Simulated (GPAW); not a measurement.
## Cost against accuracy in the optics of BN

Aim: to see which settings the spectrum of BN depends on, and what each costs. The cell comes from an older database entry, whose edges can differ from later determinations, mostly by under a per cent.

Calculated with GPAW 26.7.0; DFT, PBE, plane-wave PAW (GPAW data sets), scalar-relativistic, RPA, optical limit.

This is a report of a sequence of runs, with most program output left out.

The database entry behind the starting cell has ideal inner coordinates that were not refined, so it need not match the best structure at ambient conditions.

## Step 1: Set-up

Symmetry: P6_3mc, No. 186, hexagonal system. The conventional cell has a = 2.536 Å, b = 2.536 Å, c = 4.199 Å, α = 90.00°, β = 90.00°, γ = 120.00°. Nearest to N lie 4 B at 1.56 to 1.57 Å. Nearest to B lie 4 N at 1.56 to 1.57 Å. Farther neighbours and most contacts between anions are not listed.

Structure file:

```cif
data_structure
_symmetry_space_group_name_H-M 'P 1'
_symmetry_Int_Tables_number 1
_cell_length_a 2.5360
_cell_length_b 2.5360
_cell_length_c 4.1990
_cell_angle_alpha 90.000
_cell_angle_beta 90.000
_cell_angle_gamma 120.000
_cell_volume 23.39
loop_
_atom_site_label
_atom_site_type_symbol
_atom_site_fract_x
_atom_site_fract_y
_atom_site_fract_z
_atom_site_occupancy
N1 N 0.33333 0.66667 0.87500 1
N2 N 0.66667 0.33333 0.37500 1
B3 B 0.33333 0.66667 0.50000 1
B4 B 0.66667 0.33333 0.00000 1
```

## Step 2: Dielectric function, RPA

Local fields let the induced charge screen the field inside the cell, which as a rule lowers ε, most along directions where the density is uneven.

File df.py:

```python
from gpaw.response.df import DielectricFunction

df = DielectricFunction('full.gpw', frequencies={'type': 'nonlinear', 'domega0': 0.03, 'omega2': 8},
                        ecut=50,
                        eta=0.15,
                        nbands=22,
                        txt='df.txt')
for direction in ['x', 'z']:
    df.get_dielectric_function(xc='RPA', direction=direction, filename=f'df_{direction}.csv')
```

Command:

```bash
> OMP_NUM_THREADS=1 python df.py
```

Elapsed: 4.8 s, on 1 thread of Intel Xeon Platinum 8559C (Emerald Rapids), shared host; peak memory 0.21 GiB.

This step gave:

- electronic dielectric constant ε∞, mean over x, y and z (by symmetry where fewer were run): 4.513
- main peak of Im epsilon, first axis: 11.61 eV

Values under the direct gap are tails of Lorentzian lines. Table of Im ε by photon energy; read off at these points:

| photon energy (eV) | E ∥ x | E ∥ z |
| --- | --- | --- |
| 0.00 | 0 | 0 |
| 0.50 | 0.00322 | 0.00369 |
| 1.00 | 0.00650 | 0.00746 |
| 1.50 | 0.00993 | 0.0114 |
| 2.00 | 0.0136 | 0.0157 |
| 2.50 | 0.0176 | 0.0203 |
| 3.00 | 0.0220 | 0.0256 |
| 3.50 | 0.0270 | 0.0316 |
| 4.00 | 0.0328 | 0.0388 |
| 4.50 | 0.0398 | 0.0474 |
| 5.00 | 0.0482 | 0.0582 |
| 5.50 | 0.0586 | 0.0720 |
| 6.00 | 0.0721 | 0.0906 |
| 6.50 | 0.0902 | 0.117 |
| 7.00 | 0.116 | 0.157 |
| 7.50 | 0.155 | 0.225 |
| 8.00 | 0.226 | 0.375 |
| 8.50 | 0.473 | 1.13 |
| 9.00 | 1.07 | 3.30 |
| 9.50 | 2.15 | 5.44 |
| 10.00 | 4.78 | 9.50 |
| 10.50 | 9.76 | 10.9 |
| 11.00 | 12.2 | 12.1 |
| 11.10 | 12.3 | 12.4 |
| 11.50 | 12.3 | 10.5 |
| 11.63 | 12.4 | 9.57 |
| 12.00 | 10.0 | 6.35 |
| 12.50 | 9.62 | 7.92 |
| 13.00 | 7.22 | 7.15 |
| 13.50 | 7.19 | 8.62 |
| 13.60 | 7.61 | 8.98 |
| 13.77 | 7.86 | 8.46 |

The Im ε (E ∥ x) has its highest peak at 11.6 eV. 

## Step 3: Scissors of 0.4 eV

A scissors shift moves all empty bands up rigidly, as a cheap stand-in for the quasiparticle correction.

df.py, as its differences from that of step 2:

```diff
@@ -6,2 +6,3 @@
                         nbands=22,
+                        eshift=0.4,
                         txt='df.txt')
```

Command:

```bash
> OMP_NUM_THREADS=1 python df.py
```

Elapsed: 4.8 s, on 1 thread; peak memory 0.21 GiB.

This step gave:

| Quantity | Value |
| --- | --- |
| electronic dielectric constant ε∞, mean over x, y and z (by symmetry where fewer were run) | 4.409 |
| main peak of Im epsilon, first axis | 12.01 eV |

The runs together, line E ∥ x. Im ε, E ∥ x against photon energy; read off at these points:

| photon energy (eV) | base run | scissors of 0.4 eV |
| --- | --- | --- |
| 0.00 | 0 | 0 |
| 0.50 | 0.00322 | 0.00292 |
| 1.00 | 0.00650 | 0.00589 |
| 1.50 | 0.00993 | 0.00899 |
| 2.00 | 0.0136 | 0.0123 |
| 2.50 | 0.0176 | 0.0158 |
| 3.00 | 0.0220 | 0.0198 |
| 3.50 | 0.0270 | 0.0242 |
| 4.00 | 0.0328 | 0.0292 |
| 4.50 | 0.0398 | 0.0351 |
| 5.00 | 0.0482 | 0.0422 |
| 5.50 | 0.0586 | 0.0509 |
| 6.00 | 0.0721 | 0.0619 |
| 6.50 | 0.0902 | 0.0761 |
| 7.00 | 0.116 | 0.0953 |
| 7.50 | 0.155 | 0.123 |
| 8.00 | 0.226 | 0.166 |
| 8.50 | 0.473 | 0.251 |
| 9.00 | 1.07 | 0.561 |
| 9.50 | 2.15 | 1.22 |
| 10.00 | 4.78 | 2.38 |
| 10.50 | 9.76 | 5.46 |
| 11.00 | 12.2 | 11.3 |
| 11.50 | 12.3 | 12.3 |
| 11.63 | 12.4 | 12.3 |
| 12.00 | 10.0 | 12.4 |
| 12.50 | 9.62 | 9.96 |
| 13.00 | 7.22 | 9.09 |
| 13.50 | 7.19 | 7.04 |
| 13.77 | 7.86 | 6.85 |

ε∞ goes from 4.51 to 4.41 and the main peak goes from 11.6 to 12.0 eV, at about the same cost.

## Step 4: Scissors of 0.8 eV

The gap is opened by hand; the transitions move up and the static response falls.

df.py, as its differences from that of step 3:

```diff
@@ -6,3 +6,3 @@
                         nbands=22,
-                        eshift=0.4,
+                        eshift=0.8,
                         txt='df.txt')
```

Command:

```bash
> OMP_NUM_THREADS=1 python df.py
```

The job ended after 4.9 s (1 thread; peak memory 0.21 GiB).

This step gave:

| Property | Result |
| --- | --- |
| electronic dielectric constant ε∞, mean over x, y and z (by symmetry where fewer were run) | 4.311 |
| main peak of Im epsilon, first axis | 12.40 eV |

The runs together, line E ∥ x. Im ε, E ∥ x against photon energy; read off at these points:

| photon energy (eV) | base run | scissors of 0.8 eV |
| --- | --- | --- |
| 0.000 | 0 | 0 |
| 0.250 | 0.00160 | 0.00132 |
| 0.500 | 0.00322 | 0.00265 |
| 0.750 | 0.00485 | 0.00399 |
| 1.000 | 0.00650 | 0.00535 |
| 1.250 | 0.00820 | 0.00674 |
| 1.500 | 0.00993 | 0.00816 |
| 1.750 | 0.0117 | 0.00962 |
| 2.000 | 0.0136 | 0.0111 |
| 2.250 | 0.0155 | 0.0127 |
| 2.500 | 0.0176 | 0.0143 |
| 2.750 | 0.0197 | 0.0160 |
| 3.000 | 0.0220 | 0.0178 |
| 3.250 | 0.0244 | 0.0197 |
| 3.500 | 0.0270 | 0.0217 |
| 3.750 | 0.0298 | 0.0238 |
| 4.000 | 0.0328 | 0.0261 |
| 4.250 | 0.0361 | 0.0286 |
| 4.500 | 0.0398 | 0.0313 |
| 4.750 | 0.0437 | 0.0342 |
| 5.000 | 0.0482 | 0.0373 |
| 5.250 | 0.0531 | 0.0408 |
| 5.500 | 0.0586 | 0.0446 |
| 5.750 | 0.0649 | 0.0489 |
| 6.000 | 0.0721 | 0.0536 |
| 6.250 | 0.0805 | 0.0590 |
| 6.500 | 0.0902 | 0.0651 |
| 6.750 | 0.102 | 0.0720 |
| 7.000 | 0.116 | 0.0801 |
| 7.250 | 0.133 | 0.0895 |
| 7.500 | 0.155 | 0.101 |
| 7.750 | 0.184 | 0.114 |
| 8.000 | 0.226 | 0.130 |
| 8.250 | 0.302 | 0.151 |
| 8.500 | 0.473 | 0.179 |
| 8.750 | 0.698 | 0.217 |
| 9.000 | 1.07 | 0.283 |
| 9.250 | 1.52 | 0.430 |
| 9.500 | 2.15 | 0.648 |
| 9.750 | 3.11 | 0.991 |
| 10.000 | 4.78 | 1.40 |
| 10.250 | 6.99 | 2.03 |
| 10.500 | 9.76 | 2.79 |
| 10.750 | 12.1 | 4.50 |
| 11.000 | 12.2 | 6.45 |
| 11.250 | 12.3 | 8.96 |
| 11.500 | 12.3 | 12.0 |
| 11.633 | 12.4 | 12.1 |
| 11.750 | 11.9 | 12.2 |
| 12.000 | 10.0 | 12.2 |
| 12.250 | 10.1 | 12.3 |
| 12.423 | 9.91 | 12.4 |
| 12.500 | 9.62 | 12.3 |
| 12.750 | 8.08 | 10.1 |
| 13.000 | 7.22 | 10.0 |
| 13.250 | 6.89 | 9.82 |
| 13.500 | 7.19 | 8.43 |
| 13.750 | 7.85 | 7.37 |

ε∞ goes from 4.51 to 4.31 and the main peak goes from 11.6 to 12.4 eV, at about the same cost.

## Step 5: Scissors of 1.2 eV

df.py, as its differences from that of step 4:

```diff
@@ -6,3 +6,3 @@
                         nbands=22,
-                        eshift=0.8,
+                        eshift=1.2,
                         txt='df.txt')
```

Command:

```bash
> OMP_NUM_THREADS=1 python df.py
```

Elapsed: 4.9 s, on 1 thread; peak memory 0.21 GiB.

Read-outs, printed or worked out from the files:

* electronic dielectric constant ε∞, mean over x, y and z (by symmetry where fewer were run): 4.219
* main peak of Im epsilon, first axis: 12.80 eV

The runs together, line E ∥ x. Table of Im ε, E ∥ x by photon energy; read off at these points:

| photon energy (eV) | base run | scissors of 1.2 eV |
| --- | --- | --- |
| 0.00 | 0 | 0 |
| 0.50 | 0.00322 | 0.00242 |
| 1.00 | 0.00650 | 0.00488 |
| 1.50 | 0.00993 | 0.00743 |
| 2.00 | 0.0136 | 0.0101 |
| 2.50 | 0.0176 | 0.0130 |
| 3.00 | 0.0220 | 0.0161 |
| 3.50 | 0.0270 | 0.0196 |
| 4.00 | 0.0328 | 0.0235 |
| 4.50 | 0.0398 | 0.0280 |
| 5.00 | 0.0482 | 0.0332 |
| 5.50 | 0.0586 | 0.0394 |
| 6.00 | 0.0721 | 0.0470 |
| 6.50 | 0.0902 | 0.0564 |
| 7.00 | 0.116 | 0.0684 |
| 7.50 | 0.155 | 0.0842 |
| 8.00 | 0.226 | 0.106 |
| 8.50 | 0.473 | 0.139 |
| 9.00 | 1.07 | 0.193 |
| 9.50 | 2.15 | 0.327 |
| 10.00 | 4.78 | 0.763 |
| 10.50 | 9.76 | 1.64 |
| 11.00 | 12.2 | 3.49 |
| 11.50 | 12.3 | 7.49 |
| 11.63 | 12.4 | 8.70 |
| 12.00 | 10.0 | 12.1 |
| 12.50 | 9.62 | 12.4 |
| 12.83 | 7.72 | 12.4 |
| 13.00 | 7.22 | 11.4 |
| 13.50 | 7.19 | 10.2 |
| 13.77 | 7.86 | 9.25 |

ε∞ goes from 4.51 to 4.22 and the main peak goes from 11.6 to 12.8 eV, at about the same cost.

## Step 6: Scissors of 1.6 eV

df.py, as its differences from that of step 5:

```diff
@@ -6,3 +6,3 @@
                         nbands=22,
-                        eshift=1.2,
+                        eshift=1.6,
                         txt='df.txt')
```

Command:

```bash
> OMP_NUM_THREADS=1 python df.py
```

The job ended after 5 s (1 thread; peak memory 0.21 GiB).

Numbers from this step:

```
electronic dielectric constant ε∞, mean over x, y and z (by symmetry where fewer were run) : 4.132
main peak of Im epsilon, first axis                                                        : 13.19 eV
```

The runs together, line E ∥ x. Im ε, E ∥ x against photon energy; read off at these points:

| photon energy (eV) | base run | scissors of 1.6 eV |
| --- | --- | --- |
| 0.00 | 0 | 0 |
| 0.50 | 0.00322 | 0.00222 |
| 1.00 | 0.00650 | 0.00447 |
| 1.50 | 0.00993 | 0.00679 |
| 2.00 | 0.0136 | 0.00923 |
| 2.50 | 0.0176 | 0.0118 |
| 3.00 | 0.0220 | 0.0147 |
| 3.50 | 0.0270 | 0.0178 |
| 4.00 | 0.0328 | 0.0212 |
| 4.50 | 0.0398 | 0.0252 |
| 5.00 | 0.0482 | 0.0297 |
| 5.50 | 0.0586 | 0.0351 |
| 6.00 | 0.0721 | 0.0415 |
| 6.50 | 0.0902 | 0.0493 |
| 7.00 | 0.116 | 0.0591 |
| 7.50 | 0.155 | 0.0717 |
| 8.00 | 0.226 | 0.0885 |
| 8.50 | 0.473 | 0.112 |
| 9.00 | 1.07 | 0.148 |
| 9.50 | 2.15 | 0.209 |
| 10.00 | 4.78 | 0.391 |
| 10.50 | 9.76 | 0.912 |
| 11.00 | 12.2 | 1.89 |
| 11.50 | 12.3 | 4.20 |
| 11.63 | 12.4 | 4.96 |
| 12.00 | 10.0 | 8.39 |
| 12.50 | 9.62 | 12.1 |
| 13.00 | 7.22 | 12.3 |
| 13.17 | 6.96 | 12.4 |
| 13.50 | 7.19 | 10.5 |
| 13.77 | 7.86 | 10.0 |

ε∞ goes from 4.51 to 4.13, at about the same cost.

## Step 7: Scissors of 2 eV

df.py, as its differences from that of step 6:

```diff
@@ -6,3 +6,3 @@
                         nbands=22,
-                        eshift=1.6,
+                        eshift=2.0,
                         txt='df.txt')
```

Command:

```bash
> OMP_NUM_THREADS=1 python df.py
```

Elapsed: 4.9 s, on 1 thread; peak memory 0.21 GiB.

Numbers from this step:

| Item | Value |
| --- | --- |
| electronic dielectric constant ε∞, mean over x, y and z (by symmetry where fewer were run) | 4.049 |

The runs together, line E ∥ x. Table of Im ε, E ∥ x by photon energy; read off at these points:

| photon energy (eV) | base run | scissors of 2 eV |
| --- | --- | --- |
| 0.000 | 0 | 0 |
| 0.250 | 0.00160 | 0.00101 |
| 0.500 | 0.00322 | 0.00203 |
| 0.750 | 0.00485 | 0.00306 |
| 1.000 | 0.00650 | 0.00410 |
| 1.250 | 0.00820 | 0.00515 |
| 1.500 | 0.00993 | 0.00623 |
| 1.750 | 0.0117 | 0.00733 |
| 2.000 | 0.0136 | 0.00845 |
| 2.250 | 0.0155 | 0.00962 |
| 2.500 | 0.0176 | 0.0108 |
| 2.750 | 0.0197 | 0.0121 |
| 3.000 | 0.0220 | 0.0134 |
| 3.250 | 0.0244 | 0.0147 |
| 3.500 | 0.0270 | 0.0162 |
| 3.750 | 0.0298 | 0.0177 |
| 4.000 | 0.0328 | 0.0193 |
| 4.250 | 0.0361 | 0.0209 |
| 4.500 | 0.0398 | 0.0228 |
| 4.750 | 0.0437 | 0.0247 |
| 5.000 | 0.0482 | 0.0267 |
| 5.250 | 0.0531 | 0.0290 |
| 5.500 | 0.0586 | 0.0314 |
| 5.750 | 0.0649 | 0.0340 |
| 6.000 | 0.0721 | 0.0369 |
| 6.250 | 0.0805 | 0.0400 |
| 6.500 | 0.0902 | 0.0435 |
| 6.750 | 0.102 | 0.0473 |
| 7.000 | 0.116 | 0.0516 |
| 7.250 | 0.133 | 0.0564 |
| 7.500 | 0.155 | 0.0619 |
| 7.750 | 0.184 | 0.0680 |
| 8.000 | 0.226 | 0.0752 |
| 8.250 | 0.302 | 0.0834 |
| 8.500 | 0.473 | 0.0931 |
| 8.750 | 0.698 | 0.105 |
| 9.000 | 1.07 | 0.118 |
| 9.250 | 1.52 | 0.136 |
| 9.500 | 2.15 | 0.157 |
| 9.750 | 3.11 | 0.186 |
| 10.000 | 4.78 | 0.229 |
| 10.250 | 6.99 | 0.304 |
| 10.500 | 9.76 | 0.475 |
| 10.750 | 12.1 | 0.702 |
| 11.000 | 12.2 | 1.07 |
| 11.250 | 12.3 | 1.52 |
| 11.500 | 12.3 | 2.16 |
| 11.633 | 12.4 | 2.47 |
| 11.750 | 11.9 | 3.12 |
| 12.000 | 10.0 | 4.79 |
| 12.250 | 10.1 | 7.01 |
| 12.500 | 9.62 | 9.75 |
| 12.750 | 8.08 | 12.1 |
| 13.000 | 7.22 | 12.3 |
| 13.250 | 6.89 | 12.3 |
| 13.500 | 7.19 | 12.3 |
| 13.599 | 7.60 | 12.5 |
| 13.750 | 7.85 | 11.9 |

ε∞ goes from 4.51 to 4.05, at about the same cost.

## Step 8: The ladder

Times are for 1 thread of Intel Xeon Platinum 8559C (Emerald Rapids), shared host. The series side by side:

| no. | run | electronic dielectric constant ε∞, mean over x, y and z (by symmetry where fewer were run) | time | memory (GiB) |
| --- | --- | --- | --- | --- |
| 1 | dielectric function, RPA | 4.513 | 4.8 s | 0.21 |
| 2 | scissors of 0.4 eV | 4.409 | 4.8 s | 0.21 |
| 3 | scissors of 0.8 eV | 4.311 | 4.9 s | 0.21 |
| 4 | scissors of 1.2 eV | 4.219 | 4.9 s | 0.21 |
| 5 | scissors of 1.6 eV | 4.132 | 5 s | 0.21 |
| 6 | scissors of 2 eV | 4.049 | 4.9 s | 0.21 |

## Step 9: What came out

```
electronic dielectric constant ε∞, mean over x, y and z (by symmetry where fewer were run) (RPA) : 4.51
main peak of Im epsilon, first axis                                                              : 11.6 eV
```

What this shows: ε∞ moves most in “scissors of 2 eV” (-10 %), “scissors of 1.6 eV” (-8 %) and “scissors of 1.2 eV” (-7 %). Local fields change the static value along x from 4.62 to 4.45 (-4 %). Across the runs of step 8 the electronic dielectric constant ε∞, mean over x, y and z (by symmetry where fewer were run) runs from 4.05 (scissors of 2 eV) to 4.51 (dielectric function, RPA). Excitons and phonon-assisted transitions are missing; PBE gaps are as a rule too small, which pulls the onset down and ε∞ up. The sum runs over mesh points, so small or evenly spaced maxima can still be ripples of the mesh.

[Machine, clock and banner lines and Python warnings are left out of the logs.]

[Logs are printed without paths, hosts, clocks, repeated set-up lines and the standing remarks that a program may print on its own settings, such as how far it seeks lower states.]

[Hosts, paths, dates, database ids (printed as entryN), source tags and the programs' standing remarks are cut or masked in the printed files.]
